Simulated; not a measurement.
Records of electronic-structure calculations.

### A ladder of settings on glassy Al2O3 (180 atoms)

The cell holds 180 atoms: 72 Al and 108 O. Its edges and angles: a = 12.596 Å, b = 12.596 Å, c = 12.596 Å, α = 90.0°, β = 90.0°, γ = 90.0°. 180 atoms (72 Al, 108 O) placed at random at 3.05 g/cm^3, melted at 4500 K for 20 ps at fixed volume with the Morse and Coulomb pair potential with partial charges (Pedone, Malavasi, Menziani, Cormack and Segre, J. Phys. Chem. B 110, 11780 (2006)). Quenched from 4500 K to 300 K at 20 K/ps and fixed volume, held 5 ps. The density is a measured one.

```
method                                           : Kohn-Sham DFT, PBE, PAW (set soft_2), plane waves (and 3 further levels or steps)
program                                          : unnamed code
settings of one run                              : cutoff 420 eV, 1×1×1 k-mesh, fixed occupations, threads 4, repeats 1×1×1, PAW set soft 2
cost                                             : 9 runs, 74 min in all on 4 threads of Arm Neoverse V2, shared host (the runs of this entry)
notes                                            : One k-point samples the zone, so gaps and level spacings can miss the band edges. In the reference run: filled and empty levels are parted by 2.90 eV (at Γ alone); a semilocal functional tends to put such gaps too low. In a disordered cell it changes from sample to sample, and tail or defect levels can set it. The pressure of 4.4 GPa is that of one thermal frame, in which the classical model’s bond lengths enter as well as the volume, without the kinetic term. Only the Γ point is sampled in the main run, in a cell whose shortest periodic width is 13 Å.
free energy per atom                             : -556.7640 eV/atom
pressure                                         : 4.442 GPa
r.m.s. force component                           : 0.9606 eV/Å
spacing of highest filled and lowest empty level : 2.901 eV
wall time of the 8 DFT runs                      : 74 min
```

Tightening the reference moves its forces by 0.067 % with a cutoff of 600 eV and 0.15 % with the k-mesh 2×2×2, within the tolerance. Of the other numerical variants, cutoff 350 eV (1.1 %) lies over 1 %. Among the changes of functional, dispersion, potentials or spin set against this reference that can be judged, functional r2SCAN (500 eV) moves the forces most, by 74 meV/Å r.m.s. (7.7 %). Left aside here: hamiltonian.pseudopotentials.accuracy = "standard" and hamiltonian.pseudopotentials.kind = "nc" (31 meV/Å).

[Logs are printed without paths, hosts, clocks, repeated set-up lines and the standing remarks that a program may print on its own settings, such as how far it seeks lower states.]

[Hosts, paths, dates, database ids (printed as entryN), source tags and the programs' standing remarks are cut or masked in the printed files.]
